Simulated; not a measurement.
# Te2Pt (P-3m1): phonon-mediated transition temperature, part 2 of 2

Each step names its level of theory.

So far, coupling constant λ: step 2 (coupling and resistivity: PseudoDojo files, PBE PseudoDojo norm-conserving) 0.340; step 3 (coupling and resistivity: finite displacements, PBE) 0.342. Also log mean phonon energy ħω_log (meV): step 2 11.1; step 3 11.0.

## 4. Resistivity: spin–orbit coupling

Spin–orbit coupling splits bands near the Fermi level of heavy elements; the run uses the base functional.

This step: DFT PBE, spin-orbit coupling, plane waves, PAW; PAW set soft_1.

Input file input.yaml:

```yaml
crystal:
  lattice:
    - [4.0915268624, 0.0, 0.0]
    - [-2.0457634312, 3.5433662031, 0.0]
    - [0.0, 0.0, 5.3537295375]
  atoms:
    - { symbol: Te, position: [0.3333333333, 0.6666666667, 0.2542326741] }
    - { symbol: Te, position: [0.6666666667, 0.3333333333, 0.7457673259] }
    - { symbol: Pt, position: [0.0, 0.0, 0.0] }
kpoints:
  mp_grid: { grid: [9, 9, 6] }
hamiltonian:
  xc: pbe
  pseudopotentials: { kind: paw_fr, paw: { folder: soft_1 } }
scf:
  occupations: { method: methfessel_paxton, width: 0.2 }
output:
  eigenvalues: true
magnetization:
  noncollinear: true
  spin_orbit: true
phonons:
  method: dfpt
  qmesh: [3, 3, 2]
  temperatures: { t_max: 1000, t_step: 50 }
  qpath:
    path:
      - [[0.0, 0.0, 0.0], [0.5, 0.0, 0.0], [0.33333333, 0.33333333, 0.0], [0.0, 0.0, 0.0], [0.0, 0.0, 0.5], [0.5, 0.0, 0.5], [0.33333333, 0.33333333, 0.5], [0.0, 0.0, 0.5]]
      - [[0.5, 0.0, 0.5], [0.5, 0.0, 0.0]]
    npoints: 6
  electrical_resistivity:
    mesh: [12, 12, 8]
    temperatures: [20.0, 50.0, 80.0, 100.0, 150.0, 200.0, 273.0, 300.0, 400.0, 500.0, 600.0, 800.0]
  superconductivity: { mesh: [12, 12, 8], eliashberg_equations: false }
```

Command:

```bash
$ dft run input.yaml --threads 16 --pin off --max-ram 92160MiB --backend cuda --events-out ev --progress --plain --runs-dir out --max-vram 78GiB
```

Numbers of over 12 decimals in the logs are rounded to 6 here.

The log of the run:

```text
[...]
non-collinear run that drives no moment, with spin-orbit: no starting moment large enough to seed its density (crystal.atoms[].spin), no starting occupations that ask for one, no magnetisation constraint and no magnetic field, so the semilocal B_xc is pinned to zero
[...]
Crystal: 3 atoms, lattice volume = 77.617 Å³
Basis set: ecut = 420 eV, 1553 PW (Γ), exchange–correlation on 60×60×72 points (8 copies of the dense FFT grid, shifted against one another)
Bands: 60, of which v1, the nominal top of the filled ones, is band 50 counted from 1 (49 counted from 0)
Symmetry: 12 space group operations + 12 with time reversal
k-points: 62 of 486
Projection manifold: j_resolved (fully-relativistic pseudo-atomic orbitals)
[...]
SCF iter   1: F=—  HF=-26527.140737 eV  |F-HF|=—  |Δ(HF+E_count)|=         —  Δρ=7.98e-2  dr2=6.94e0  dr2_m=0.00e0 (ungated)  ethr=3.10e-3  |M|=0.00e0 ∫|m|=0.00e0 μB  |m|>n=0.0e0 m-floor=0.0e0 τ_xc=0.0e0  β_m=0.30  ⟨swp⟩=9.9  Hψ=9736  notcnv=0
[...]
spin=Noncollinear: Kerker preconditioning applied to the charge; magnetization (m_x, m_y, m_z) channels mix plain (no charge-response kernel on spin).
SCF iter   2: F=—  HF=-26526.163596 eV  |F-HF|=—  |Δ(HF+E_count)|=   9.77e-1  S|Δr|=    0.00e0  Δρ=3.52e-2  dr2=1.01e0  dr2_m=0.00e0 (ungated)  ethr=3.10e-3  |M|=0.00e0 ∫|m|=0.00e0 μB  |m|>n=0.0e0 m-floor=0.0e0 τ_xc=0.0e0  β_m=0.39  ⟨swp⟩=2.4  Hψ=2862  notcnv=0  defer=196
[...]
SCF iter  14: F=-26526.030013 eV  HF=-26526.030013 eV  |F-HF|=7.28e-12  |Δ(HF+E_count)|=  1.46e-11  S|Δr|=    0.00e0  Δρ=4.40e-8  dr2=1.30e-12  dr2_m=0.00e0 (ungated)  ethr=1.00e-12  |M|=0.00e0 ∫|m|=0.00e0 μB  |m|>n=0.0e0 m-floor=0.0e0 τ_xc=0.0e0  ⟨swp⟩=14.6  Hψ=9358  notcnv=0
SCF 1 converged in 14 iterations: F = -26526.030013 eV  dr2 = 1.30e-12
[...]
Projection manifold: j_resolved (fully-relativistic pseudo-atomic orbitals)
[...]
SCF 2 converged in 4 iterations: F = -26526.030013 eV  dr2 = 4.07e-12
[...]
SCF 3 converged in 14 iterations: F = -26526.030013 eV  dr2 = 1.28e-12
[...]
SCF converged after 14 iterations
[...]
vibrations of 18 cells: unjudged by the run; compare a larger repeat
[...]
--- Superconductivity: potentials and phonons of a 3×3×2 supercell ---
  pairing by harmonic phonons, in the closed forms alone; spin fluctuations are left out
           mesh         λ    ħω_log (meV)  μ* declared at (meV)
        12×12×8    0.3510          11.201               13.091
          6×6×4    0.2470          10.904               13.064
  λ by the species' shares of the modes' patterns: Te 0.2439, Pt 0.1071
[...]
0.08      0.425         0.431             -             -             -             -              -
      0.10      0.236         0.239             -             -             -             -              -
      0.12      0.114         0.115             -             -             -             -              -
      0.13      0.074         0.075             -             -             -             -              -
      0.14      0.045         0.046             -             -             -             -              -
      0.16      0.013         0.014             -             -             -             -              -
      0.20      0.000         0.000             -             -             -             -              -
[...]
vibrations of 18 cells: unjudged by the run; compare a larger repeat
[...]
```

The job ended after 93 s (1 × NVIDIA GB200 with 16 threads of Arm Neoverse V2, shared host; peak memory 10 GiB; 13 min of CPU time).

Numbers from this step:

| Quantity | Value |
| --- | --- |
| zero point energy | 0.06404 eV/cell |
| highest frequency, solved or plainly interpolated | 166 cm⁻¹ |
| Debye temperature (second moment) | 225 K |
| resistivity at 300 K | 25.37 μΩ cm, mean of the axes |
| coupling constant λ | 0.351 |
| density of states at the Fermi level | 0.6533 states/eV a spin and cell |
| log mean phonon energy ħω_log | 11.2 meV |
| transport coupling constant λ_tr | 0.3723, 0.3723, 0.3631 (xx, yy, zz) |
| Drude plasma energy | 4.143, 4.143, 3.935 eV (xx, yy, zz) |
| resistivity times mean free path | 19.4, 19.4, 20.44 × 10⁻¹⁶ Ω m² (xx, yy, zz) |
| second-moment phonon energy ħω₂ | 13.09 meV |

An empty cell: under 1 mK by a formula, or no transition down to the floor of the Eliashberg search. Transition temperatures:

| μ* | McMillan Tc (K) | Allen–Dynes Tc (K) |
| --- | --- | --- |
| 0.08 | 0.425 | 0.431 |
| 0.1 | 0.236 | 0.239 |
| 0.12 | 0.114 | 0.115 |
| 0.13 | 0.0738 | 0.0746 |
| 0.14 | 0.0451 | 0.0456 |
| 0.16 | 0.0134 | 0.0135 |
| 0.2 | - | - |

The Eliashberg function α²F by phonon energy; read off at these points:

| phonon energy (meV) | α²F | α²F tr |
| --- | --- | --- |
| 0.08 | 0 | 0 |
| 0.56 | 0 | 0 |
| 1.20 | 2.0e-4 | 2.0e-4 |
| 1.68 | 0.0014 | 0.0014 |
| 2.32 | 0.0033 | 0.0032 |
| 2.80 | 0.0052 | 0.0055 |
| 3.44 | 0.0098 | 0.0109 |
| 3.92 | 0.0171 | 0.0199 |
| 4.40 | 0.0303 | 0.0361 |
| 5.04 | 0.0351 | 0.0431 |
| 5.52 | 0.0373 | 0.0433 |
| 6.16 | 0.0423 | 0.047 |
| 6.64 | 0.0478 | 0.0518 |
| 7.28 | 0.0612 | 0.0646 |
| 7.76 | 0.0768 | 0.0789 |
| 8.24 | 0.101 | 0.103 |
| 8.88 | 0.113 | 0.118 |
| 9.36 | 0.0746 | 0.0732 |
| 10.00 | 0.0776 | 0.0706 |
| 10.48 | 0.0857 | 0.0762 |
| 11.12 | 0.107 | 0.0968 |
| 11.60 | 0.122 | 0.128 |
| 11.92 | 0.257 | 0.295 |
| 12.24 | 0.196 | 0.215 |
| 12.72 | 0.201 | 0.173 |
| 13.20 | 0.401 | 0.374 |
| 13.36 | 0.45 | 0.433 |
| 13.84 | 0.260 | 0.283 |
| 14.32 | 0.148 | 0.157 |
| 14.96 | 0.247 | 0.236 |
| 15.44 | 0.0327 | 0.0314 |
| 16.08 | 0 | 0 |
| 16.56 | 0 | 0 |
| 17.04 | 0 | 0 |
| 17.52 | 0.419 | 0.473 |
| 17.68 | 0.321 | 0.353 |
| 18.16 | 0.140 | 0.158 |
| 18.48 | 0.484 | 0.535 |
| 18.80 | 0.250 | 0.270 |
| 19.28 | 0.179 | 0.201 |
| 19.76 | 0.312 | 0.357 |
| 19.92 | 0.250 | 0.312 |
| 20.40 | 0.0157 | 0.0283 |

The Eliashberg function α²F has structure finer than the step of the table below, so its rows give means over 0.5 meV, whole bins alone (the curve runs from 0.08 to 20.4 meV). Peaks (meV: height): α²F 11.92: 0.257, 13.36: 0.45, 14.96: 0.247, 17.52: 0.419, 18.48: 0.484, 19.76: 0.312; Te 11.92: 0.217, 13.36: 0.397, 14.96: 0.226, 17.52: 0.370, 18.48: 0.252, 19.76: 0.156; Pt 8.88: 0.054, 13.36: 0.0527, 17.52: 0.0483, 18.48: 0.232, 19.76: 0.156.

Table of Eliashberg function α²F by phonon energy; means over each step:

| phonon energy (meV) | α²F | Te | Pt |
| --- | --- | --- | --- |
| 0.5 | 3.0e-6 | 0 | 0 |
| 1.0 | 1.2e-4 | 6.3e-5 | 6.3e-5 |
| 1.5 | 8.4e-4 | 4.9e-4 | 3.6e-4 |
| 2.0 | 0.00233 | 0.00132 | 1.0e-3 |
| 2.5 | 0.00396 | 0.00224 | 0.00167 |
| 3.0 | 0.00660 | 0.00377 | 0.00283 |
| 3.5 | 0.0107 | 0.00610 | 0.00461 |
| 4.0 | 0.0192 | 0.0109 | 0.00832 |
| 4.5 | 0.0319 | 0.0182 | 0.0137 |
| 5.0 | 0.0347 | 0.0197 | 0.0149 |
| 5.5 | 0.0371 | 0.0211 | 0.0160 |
| 6.0 | 0.0410 | 0.0232 | 0.0177 |
| 6.5 | 0.0462 | 0.0261 | 0.0202 |
| 7.0 | 0.0549 | 0.0307 | 0.0242 |
| 7.5 | 0.0676 | 0.0373 | 0.0303 |
| 8.0 | 0.0902 | 0.0489 | 0.0413 |
| 8.5 | 0.105 | 0.0560 | 0.0492 |
| 9.0 | 0.0984 | 0.0517 | 0.0467 |
| 9.5 | 0.0741 | 0.0407 | 0.0334 |
| 10.0 | 0.0773 | 0.0442 | 0.0330 |
| 10.5 | 0.0865 | 0.0521 | 0.0344 |
| 11.0 | 0.102 | 0.0660 | 0.0362 |
| 11.5 | 0.128 | 0.0952 | 0.0330 |
| 12.0 | 0.223 | 0.188 | 0.0346 |
| 12.5 | 0.190 | 0.167 | 0.0231 |
| 13.0 | 0.305 | 0.274 | 0.0312 |
| 13.5 | 0.390 | 0.342 | 0.0483 |
| 14.0 | 0.224 | 0.190 | 0.0348 |
| 14.5 | 0.162 | 0.131 | 0.0304 |
| 15.0 | 0.189 | 0.171 | 0.0181 |
| 15.5 | 0.0332 | 0.0300 | 0.00314 |
| 16.0 | 8.1e-5 | 7.5e-5 | 6.3e-6 |
| 16.5 | 0 | 0 | 0 |
| 17.0 | 0.0189 | 0.0159 | 0.00305 |
| 17.5 | 0.292 | 0.257 | 0.0347 |
| 18.0 | 0.131 | 0.0968 | 0.0343 |
| 18.5 | 0.354 | 0.189 | 0.165 |
| 19.0 | 0.257 | 0.142 | 0.115 |
| 19.5 | 0.206 | 0.105 | 0.101 |
| 20.0 | 0.202 | 0.0999 | 0.102 |

## 5. Results

- meshes: q 3×3×2, k 9×9×6, scattering 12×12×8
- coupling constant λ: 0.351
- log mean phonon energy ħω_log: 11.2 meV
- Allen–Dynes Tc at μ* = 0.1: 0.239 K
- Allen–Dynes Tc at μ* = 0.13: 0.0746 K

**Reading.** In the last run (PBE, spin–orbit coupling, q 3×3×2, k 9×9×6, scattering 12×12×8), with λ = 0.35 and ħω_log = 11.2 meV, Tc at μ* = 0.13 is 0.074 K by McMillan's formula and 0.075 K by Allen and Dynes's. Raising μ* from 0.10 to 0.16 lowers the Allen–Dynes value from 0.24 to 0.013 K. By the run's own test λ is not converged in the fine mesh: it moves by 30 % between the two finest. The run's transport test calls it not converged in the mesh; ρ(300 K) moves by 45 % in the component that moves most. Over the runs, λ takes the values 0.340, 0.342 and 0.351, in the order shown. μ* is a typed number, phonons are harmonic, and spin fluctuations are left out; at μ* = 0.13 McMillan's formula turns 1 % in λ into about 10 % in Tc.

[Logs are printed without paths, hosts, clocks, repeated set-up lines and the standing remarks that a program may print on its own settings, such as how far it seeks lower states.]

[Hosts, paths, dates, database ids (printed as entryN), source tags and the programs' standing remarks are cut or masked in the printed files.]
